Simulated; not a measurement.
# V_N in AlN (F-43m), charge +1, part 2 of 2

One charge state (+1) of a vacancy in AlN (F-43m), run in a cell of 54 host atoms with 1 N taken out.

Plane-wave PAW DFT, r2SCAN and PBEsol; relaxation and single points of a defect supercell at fixed charge in a uniform background.

So far: The structure; Geometry, r2SCAN.

## 3. Single point on the relaxed structure

Level of this step: plane-wave PAW DFT, r2SCAN; single point of a charged defect supercell on the structure relaxed with r2SCAN; PAW set soft_1.

The relaxed structure is kept and the sampling changed to a 2×2×2 shifted mesh. This run also reports how far each state near the gap is spread.

The sampling is now a 2×2×2 shifted mesh.

Input file qp1.point/input.yaml:

```yaml
crystal:
  checkpoint: "../qp1.relax.run"
  host: checkpoint
total_charge: 1
basis:
  ecutwfc: 500
  xc_grid: 2
hamiltonian:
  xc: r2scan
  pseudopotentials: { kind: paw, paw: { folder: soft_1 } }
kpoints:
  mp_grid: { grid: [2, 2, 2], shift: [0.5, 0.5, 0.5] }
scf:
  occupations: { method: fermi_dirac, width: 0.01 }
  max_iter: 80
output:
  forces: true
  eigenvalues: true
  charged_corrections:
    epsilon: 4.64
    static_epsilon: 8.51
    defect_position: [0.416667, 0.416667, 0.416667]
  eigenstates: { localisation: true }
  populations: true
  band_densities: [{ bands: [v1, v1] }, { bands: [c1, c1] }]
  write_density: true
  write_potential: true
  volumetric_format: npy
checkpoint:
  read: "../qp1.relax.run"
  write: "../qp1.point.run"
  compress: false
  write_wavefunctions: false
  write_every: 100000
```

Run with:

```sh
$ dft run input.yaml --threads 4 --pin off --max-ram 7536MiB --backend cpu --events-out ev --progress --plain --runs-dir out
```

Numbers of over 12 decimals in the logs are rounded to 6 here.

Output:

```text
[...]
crystal.checkpoint: the structure is that of <dir>, a `relax` run, at its step 6: its result, under r2scan at a charge of 1 e; 53 atoms read, 0 with a starting moment; crystal.structure_sha256 for this input is
[...]
Crystal: 53 atoms, lattice volume = 563.102 Å³
Basis set: ecut = 500 eV, 14331 PW (Γ), exchange–correlation on 144×144×144 points (8 copies of the dense FFT grid, shifted against one another)
Bands: 158, of which v1, the nominal top of the filled ones, is band 105 counted from 1 (104 counted from 0)
Symmetry: 1 space group operations
[...]
k-points: 4 of 8 (time reversal used)
[...]
SCF iter   7: F=-24687.113135 eV  HF=-24687.113135 eV  |F-HF|=2.19e-8  |Δ(HF+E_count)|=   7.99e-8  Δρ=2.70e-6  dr2=4.10e-8  dr2_τ=5.33e-9  ethr=4.76e-11  ⟨swp⟩=17.8  Hψ=5186  notcnv=0
SCF 1 converged in 7 iterations: F = -24687.113135 eV  dr2 = 4.10e-8
[...]
SCF converged after 7 iterations
Free energy (F): -24687.113135 eV
[...]
Internal energy: -24687.113135 eV  (E = F + TS)
E sigma→0 (E₀):  -24687.113135 eV
Fermi energy:    8.996640 eV
[...]
--- Forces (eV/Å), atoms counted from 1 ---
  atom   1  Al     0.03962383     0.04101984     0.03960088
  atom   2  N     -0.03867211    -0.03745947    -0.03773594
  [... 7 atoms left out ...]
  atom  10  N     -0.01357089    -0.03128045    -0.02954674
  [... 11 atoms left out ...]
  atom  22  N     -0.02792001    -0.01594379    -0.02620502
  [... 3 atoms left out ...]
  atom  26  N     -0.02918265    -0.03030533    -0.01465527
  atom  27  Al     0.04983696     0.05195791     0.04975417
  atom  28  Al    -0.02283331    -0.02572303     0.00394208
  [... 2 atoms left out ...]
  atom  31  N      0.03579717    -0.01851035    -0.04741275
  atom  32  Al    -0.02233670     0.00328019    -0.02661332
  [... 6 atoms left out ...]
  atom  39  N     -0.02407230    -0.04472771     0.03969636
  [... 3 atoms left out ...]
  atom  43  N     -0.02406115     0.03661718    -0.04708721
  atom  44  Al     0.00545377    -0.02228976    -0.02257623
  [... 9 atoms left out ...]
  max |Σ_I F_I| component: 7.27e-3 eV/Å
--- Charged-cell corrections in eV (Makov–Payne, q = +1.000 e, ε = 4.640 of the electrons, 8.510 with the ions) ---
[...]
E_corr1          = +0.542727  (monopole, q²α_M/2εL)
  F Makov-Payne    = n/a  (the rows are of the electrons' constant alone; dft place-levels tells what screens the charge)
[...]
--- Band table (eV) ---
[...]
[... further k-points left out ...]
--- Löwdin populations: 53 sites ---
  site symbol       q [e]
     0     Al      1.8777
     1      N      6.0380
  [... 7 atoms left out ...]
     9      N      6.0318
  [... 11 atoms left out ...]
    21      N      6.0318
  [... 3 atoms left out ...]
    25      N      6.0318
    26     Al      2.0498
    27     Al      2.0567
  [... 2 atoms left out ...]
    30      N      6.0303
    31     Al      2.0567
  [... 6 atoms left out ...]
    38      N      6.0303
  [... 3 atoms left out ...]
    42      N      6.0303
    43     Al      2.0569
  [... 9 atoms left out ...]
  spilling = 0.007936 (of n_electrons = 210.000000)
--- Band densities, each state counted as filled ---
  window                                       electrons  max residual (eV)  cut levels
  bands: [v1, v1]                               2.000000             1.8e-9           0
  bands: [c1, c1]                               2.000000             3.1e-4           0
```

The job ended after 50 s (4 threads of Intel Xeon Platinum 8259CL at 2.50GHz (Skylake/Cascade Lake), shared host; peak memory 2.5 GiB).

The column dr2 measures how far the density is from self-consistency, as an energy; F and HF (Harris–Foulkes) agree once it is small.

Under r2SCAN at a 2×2×2 shifted mesh the largest force component on this structure is 0.08 eV/Å.

From eigenstates.tsv, first k-point; energies on the run's zero. The participation number counts the atoms that a state is spread over, of 53; bands count from 0.

| spin | band | energy (eV) | occupation | participation | largest share on | share |
| --- | --- | --- | --- | --- | --- | --- |
| both | 99 | 6.190 | 2.00 | 31.1 | N6 | 0.04 |
| both | 100 | 6.259 | 2.00 | 30.8 | N49 | 0.06 |
| both | 101 | 6.259 | 2.00 | 30.8 | N18 | 0.06 |
| both | 102 | 6.492 | 2.00 | 26.7 | N51 | 0.06 |
| both | 103 | 6.493 | 2.00 | 26.7 | N6 | 0.06 |
| both | 104 | 6.901 | 2.00 | 12.0 | Al28 | 0.14 |
| both | 105 | 10.999 | 0.00 | 15.0 | Al27 | 0.18 |
| both | 106 | 11.470 | 0.00 | 13.0 | Al28 | 0.16 |
| both | 107 | 11.472 | 0.00 | 13.0 | Al44 | 0.18 |
| both | 108 | 11.731 | 0.00 | 47.3 | Al32 | 0.04 |
| both | 109 | 11.732 | 0.00 | 47.3 | Al44 | 0.04 |

Under r2SCAN at the first k-point of a 2×2×2 shifted mesh, the highest filled state is spread over 12 of 53 atoms, and the lowest empty one, 4.10 eV above it, is spread over 15 of 53 atoms.

Löwdin populations of the atoms near the centre, and their excess over far atoms of the same element, which can also hold differences between inequivalent host sites (the log counts sites from 0):

| atom | distance from the centre (Å) | electrons | excess |
| --- | --- | --- | --- |
| Al44 | 1.96 | 2.057 | 0.177 |
| Al32 | 1.96 | 2.057 | 0.177 |
| Al28 | 1.96 | 2.057 | 0.177 |
| Al27 | 1.96 | 2.050 | 0.170 |
| N26 | 3.08 | 6.032 | -0.008 |
| N10 | 3.08 | 6.032 | -0.008 |
| N22 | 3.08 | 6.032 | -0.008 |
| N43 | 3.08 | 6.030 | -0.009 |

Smooth density of the highest filled band in the ac plane at fractional y = 0.417, through the centre, with atoms of N within 0.45 Å of it.

Ten steps, logarithmic in the rise over the least value, from '_' (0.00 Å⁻³) to '@' (0.12 Å⁻³), each cell a mean:
```
________________..--==++==--..________..--++++==--..
::..__________..::--------::..__________..::--------
==--..________..--====--::..________________..::--==
****--__________::++**++--::________....______..--++
##%%**::..........==%%%%++--..____..::--::______::==
++##****==--::::--++####**--..____..------::____..::
..--##@@##==::::--++%%%%++::______..::----::..______
__::++##**==::....--**##**--..______..::::....______
....--==--::::======--------::..____________________
__......__::++**####**==::........__________________
__..::..__--**##%%@@%%##++--....::..____..______..__
::::--::..--**%%@@@@@@%%##**--..::--::::--::....::--
**++****----**%%@@@@@@@@@@##**--::++**==**++--::--==
##%%##%%**::++##@@@@@@@@@@@@##++::**%%##%%##++----++
**##**####--==##%%@@@@@@@@@@%%##====####**##**==--==
==++==--++==::++##@@@@@@@@@@@@%%++::==++--==++==----
::::::..::--::::++##%%%%%%%%%%##++::::--::..::::::..
__________..::::::==**########**==....::::__________
____________..::--------==++====::::----::..________
......________..--++**==::......::++**++::__________
..::--::________::++%%%%++::____--**%%##--__________
::------..____..::==**%%**==::..::++####++==::______
..------::____..--++%%%%==::::....::--++%%##++--..__
__..::::..____..::==**##**::____..____--**##**==::__
```
Columns run along a (9.3 Å), rows up along c (9.3 Å). Atoms in or near the plane, at fractional coordinates: N at (0.08, 0.08), N at (0.08, 0.42), N at (0.08, 0.75), N at (0.42, 0.08), N at (0.42, 0.75), N at (0.75, 0.08), N at (0.75, 0.42), N at (0.75, 0.75).

Smooth density of the lowest empty band in the ac plane at fractional y = 0.417, through the centre, with atoms of N within 0.45 Å of it.

Ten steps, logarithmic in the rise over the least value, from '_' (0.03 × 1e-2 Å⁻³) to '@' (4.37 × 1e-2 Å⁻³), each cell a mean:
```
--::__......--==++++**++==--::::::::::::--==******++
++--........::==++++**++====--::::::::::::==++******
++==::........::==++**++++==--::..::......--==++****
++==::..........::++**++++==--::__..::..__..--==++++
==++====::____..--++####++----::____--==::__..----==
--==##%%++::..::==##%%##++--::::....--====::__..::::
--++%%@@##--------**@@@@##==::......--====--::..::::
::==**##++::++**++==**%%##++::::::::::::::....::::::
....::::::==##%%%%##**==----::..::::....____....::::
..____::==**##@@@@@@%%##++==::....::..........::::::
::::..::++**%%%%@@@@@@%%##**++--..::::::::------::::
--====--==**##%%%%%%%%%%%%##**==::====----======----
++**%%##--**##%%%%##**##%%%%%%**--**%%**++++++++++==
**##@@@@**++##%%%%##++++##%%%%%%++**@@@@##**++++++++
****##@@##==##@@@@%%##++##%%@@@@##==%%@@##**********
++++==****==++%%@@@@@@####%%@@@@%%**==****====++++++
====::::----==**%%@@@@%%%%%%@@@@%%**==----::::====++
----::......::==**##%%%%%%%%%%%%%%**==::......::----
::....____....::--==++**########**==--::____......::
____....____..::==****====++++++----++++--..........
::::--::..____..==##@@%%++::----..++%%%%**::........
::======..__..::::++%%@@%%==......++%%@@**--......__
__--==--....::--==++####**++::____--++++======----..
..__::::....--==++++****++--::....::::--==++++++==--
```
Columns run along a (9.3 Å), rows up along c (9.3 Å). Atoms in or near the plane, at fractional coordinates: N at (0.08, 0.08), N at (0.08, 0.42), N at (0.08, 0.75), N at (0.42, 0.08), N at (0.42, 0.75), N at (0.75, 0.08), N at (0.75, 0.42), N at (0.75, 0.75).

Valence density in the ac plane at fractional y = 0.417, through the centre, with atoms of N within 0.45 Å of it. It is the smooth field of the valence electrons, not physical close to the nuclei.

Values in e/Å³, 13 rows by 16 columns, each cell a mean:
```
0.2 0.3 0.4 0.3 0.2 0.2 0.2 0.3 0.3 0.2 0.1 0.2 0.3 0.3 0.2 0.1
0.6 0.4 0.1 0.1 0.2 0.5 0.5 0.2 0.1 0.1 0.4 0.6 0.3 0.1 0.1 0.3
1.8 2.4 0.8 0.2 0.2 1.2 2.5 1.3 0.3 0.2 0.7 2.4 1.9 0.4 0.1 0.4
1.2 2.9 2.1 0.5 0.2 0.7 2.5 2.7 0.8 0.2 0.4 1.9 2.9 1.4 0.3 0.2
0.3 0.6 0.7 0.4 0.2 0.2 0.5 0.7 0.5 0.2 0.1 0.4 0.7 0.6 0.3 0.1
0.3 0.2 0.1 0.1 0.1 0.1 0.2 0.1 0.1 0.2 0.3 0.3 0.2 0.1 0.1 0.2
1.5 1.5 0.4 0.1 0.1 0.2 0.2 0.1 0.1 0.2 0.7 1.8 1.1 0.2 0.1 0.4
1.7 3.3 1.9 0.4 0.1 0.2 0.2 0.2 0.1 0.2 0.6 2.5 3.1 1.1 0.2 0.3
0.4 1.2 1.2 0.5 0.2 0.1 0.2 0.1 0.2 0.1 0.2 0.6 1.4 0.9 0.3 0.1
0.2 0.2 0.2 0.2 0.2 0.2 0.2 0.1 0.1 0.1 0.2 0.2 0.2 0.2 0.2 0.2
1.0 0.8 0.2 0.1 0.2 0.8 1.0 0.4 0.1 0.2 0.6 1.1 0.5 0.1 0.1 0.4
2.0 3.1 1.4 0.3 0.2 1.2 3.1 2.1 0.4 0.2 0.7 2.7 2.7 0.8 0.2 0.4
0.8 2.1 1.8 0.5 0.2 0.5 1.7 2.2 0.9 0.2 0.3 1.2 2.3 1.2 0.3 0.2
```
Columns run along a (9.3 Å), rows up along c (9.3 Å). Atoms in or near the plane, at fractional coordinates: N at (0.08, 0.08), N at (0.08, 0.42), N at (0.08, 0.75), N at (0.42, 0.08), N at (0.42, 0.75), N at (0.75, 0.08), N at (0.75, 0.42), N at (0.75, 0.75).

## 4. Single point on the relaxed structure, PBEsol

PBEsol on the same structure is run to see how far the result rests on the functional, though not on the errors that semilocal functionals share. This run also reports how far each state near the gap is spread.

qp1.pbesol/input.yaml, as its differences from qp1.point/input.yaml of step 3:

```diff
@@ -5,7 +5,7 @@
 basis:
-  ecutwfc: 500
+  ecutwfc: 420
   xc_grid: 2
 hamiltonian:
-  xc: r2scan
-  pseudopotentials: { kind: paw, paw: { folder: soft_1 } }
+  xc: pbesol
+  pseudopotentials: { kind: paw, paw: { folder: soft_1 }, xc_functional: pbe }
 kpoints:
@@ -28,5 +28,5 @@
   volumetric_format: npy
+  elf: true
 checkpoint:
-  read: "../qp1.relax.run"
-  write: "../qp1.point.run"
+  write: "../qp1.pbesol.run"
   compress: false
```

Output:

```text
[...]
Crystal: 53 atoms, lattice volume = 563.102 Å³
Basis set: ecut = 420 eV, 10969 PW (Γ), exchange–correlation on 128×128×128 points (8 copies of the dense FFT grid, shifted against one another)
Bands: 158, of which v1, the nominal top of the filled ones, is band 105 counted from 1 (104 counted from 0)
Symmetry: 1 space group operations
[...]
k-points: 4 of 8 (time reversal used)
[...]
SCF iter   1: F=—  HF=-24124.406348 eV  |F-HF|=—  |Δ(HF+E_count)|=         —  Δρ=1.34e-1  dr2=1.26e2  ethr=3.10e-3  ⟨swp⟩=5.8  Hψ=2515  notcnv=0  defer=100
[...]
SCF iter   9: F=-24085.808817 eV  HF=-24085.808817 eV  |F-HF|=5.65e-9  |Δ(HF+E_count)|=   1.90e-7  Δρ=3.02e-6  dr2=4.17e-8  ethr=4.76e-11  ⟨swp⟩=20.0  Hψ=5931  notcnv=0
SCF 1 converged in 9 iterations: F = -24085.808817 eV  dr2 = 4.17e-8
[...]
SCF converged after 9 iterations
Free energy (F): -24085.808817 eV
[...]
[... 9 atoms left out ...]
  max |Σ_I F_I| component: 1.32e-5 eV/Å
[...]
E_corr1          = +0.542727  (monopole, q²α_M/2εL)
[...]
--- Band table (eV) ---
[...]
[... further k-points left out ...]
--- Löwdin populations: 53 sites ---
  site symbol       q [e]
     0     Al      1.9519
     1      N      5.9677
  [... 7 atoms left out ...]
     9      N      5.9623
  [... 11 atoms left out ...]
    21      N      5.9623
  [... 3 atoms left out ...]
    25      N      5.9623
    26     Al      2.1096
    27     Al      2.1161
  [... 2 atoms left out ...]
    30      N      5.9608
    31     Al      2.1161
  [... 6 atoms left out ...]
    38      N      5.9608
  [... 3 atoms left out ...]
    42      N      5.9608
    43     Al      2.1163
  [... 9 atoms left out ...]
  spilling = 0.007310 (of n_electrons = 210.000000)
--- Band densities, each state counted as filled ---
  window                                       electrons  max residual (eV)  cut levels
  bands: [v1, v1]                               2.000000             1.4e-9           0
  bands: [c1, c1]                               2.000000             1.2e-4           0
[key lines of the parts left out:]
Fermi energy:    8.816846 eV
```

The job ended after 28 s (4 threads; peak memory 1.9 GiB; 1.7 min of CPU time).

Under PBEsol at a 2×2×2 shifted mesh the largest force component on this structure is 0.12 eV/Å, so it isn't at rest in these settings.

Under PBEsol at the first k-point of a 2×2×2 shifted mesh, the highest filled state is spread over 13 of 53 atoms, and the lowest empty one, 3.58 eV above it, is spread over 18 of 53 atoms.

Smooth density of the highest filled band in the ac plane at fractional y = 0.417, through the centre, with atoms of N within 0.45 Å of it.

Ten steps, logarithmic in the rise over the least value, from '0' (0.00 Å⁻³) to '9' (0.12 Å⁻³), each cell a mean:
```
00000001234553100001355431
21000001233332100000123333
53100001345421000000001234
66300000256542000011000135
78621111148853100123210025
58664322357863100133320013
13797422368852000123321000
02676421236763100012211000
12343234443343210000000000
11111256776421111000000000
02210367898753112100100010
22421368999876312322321123
65663368999998633565653235
78886257999999852688875335
68777447899999974478776434
45445425799999985245345433
22212322578888875223212221
00000122246777764222210000
00000012333445542233210000
11100001356422212565210000
12320000258852003688310000
23331001247864212587542000
13332001368842222235975310
01221001356762011113776420
```
Columns run along a (9.3 Å), rows up along c (9.3 Å). Atoms in or near the plane, at fractional coordinates: N at (0.08, 0.08), N at (0.08, 0.42), N at (0.08, 0.75), N at (0.42, 0.08), N at (0.42, 0.75), N at (0.75, 0.08), N at (0.75, 0.42), N at (0.75, 0.75).

From the caveats of place-levels on the r2SCAN run of this state at a 2×2×2 shifted mesh, each cut to its opening words:

- charge +1: it parts from the run at its places by a charge that spreads by about 1.8 Å along one vector (1.3 Å or more is wide), by its potential at epsilon 4.64, taken [...]
- charge +1: its alignment with the host at atomic sites is doubtful: the mean over the far sites moves by -0.1513 eV from their farther parts to their nearer, more than [...]

## 5. Summary of results

```json
{
  "charge": "+1",
  "total moment": "none, the run has no spin polarisation",
  "energy gained in the first finished relaxation of this state as set up": "1.64 eV, from the randomly displaced start",
  "largest displacement from the ideal sites (r2SCAN)": "0.07 Å",
  "atoms nearest to the centre (r2SCAN)": "Al 1.96, Al 1.96, Al 1.96, Al 1.96, N 3.08, N 3.08, N 3.08, N 3.08, N 3.08, N 3.08, N 3.08, N 3.08, N 3.08, N 3.09 Å",
  "highest filled state at the first k-point (r2SCAN, 2×2×2 shifted mesh)": "spread over 12 of 53 atoms",
  "lowest empty state at the first k-point (r2SCAN, 2×2×2 shifted mesh)": "4.10 eV above it, spread over 15 of 53 atoms",
  "highest filled state at the first k-point (PBEsol, 2×2×2 shifted mesh)": "spread over 13 of 53 atoms",
  "lowest empty state at the first k-point (PBEsol, 2×2×2 shifted mesh)": "3.58 eV above it, spread over 18 of 53 atoms"
}
```

**Reading.** At charge +1 the cell relaxes by 1.64 eV from its start (a figure that depends in part on that start) in its first finished relaxation; after the last one (r2SCAN) atoms stand up to 0.07 Å from the ideal sites; at the first k-point (r2SCAN, 2×2×2 shifted mesh) the highest filled state is spread over 12 of 53 atoms and the lowest empty one lies 4.10 eV above it. place-levels (r2SCAN) holds charge +1 at 0 μB, and puts (+2/+1) at 0.39 eV and (+1/0) at 3.59 eV above the valence top, with a gap of 3.92 eV. The energy fell by 1.645 eV from the randomly displaced start; against the sites as typed, Al27 ends farthest off, by 0.07 Å, once the mean shift is taken out. Against a neutral run at the same places, place-levels reads the difference in charge as wide (1.78 Å where it is widest against the cell, wide from 1.31 Å); the carrier so read can be that of either run. Limits (r2SCAN results): r2SCAN makes the gap too small and tends to spread out bound carriers.

[Logs are printed without paths, hosts, clocks, repeated set-up lines and the standing remarks that a program may print on its own settings, such as how far it seeks lower states.]

[Hosts, paths, dates, database ids (printed as entryN), source tags and the programs' standing remarks are cut or masked in the printed files.]

[A defect's name tells the site on which it was built; relaxed atoms can leave that site.]

[For some hosts the program warned that the k-mesh of the response run may be too coarse for force constants and the static dielectric constant; such warnings are not shown here.]
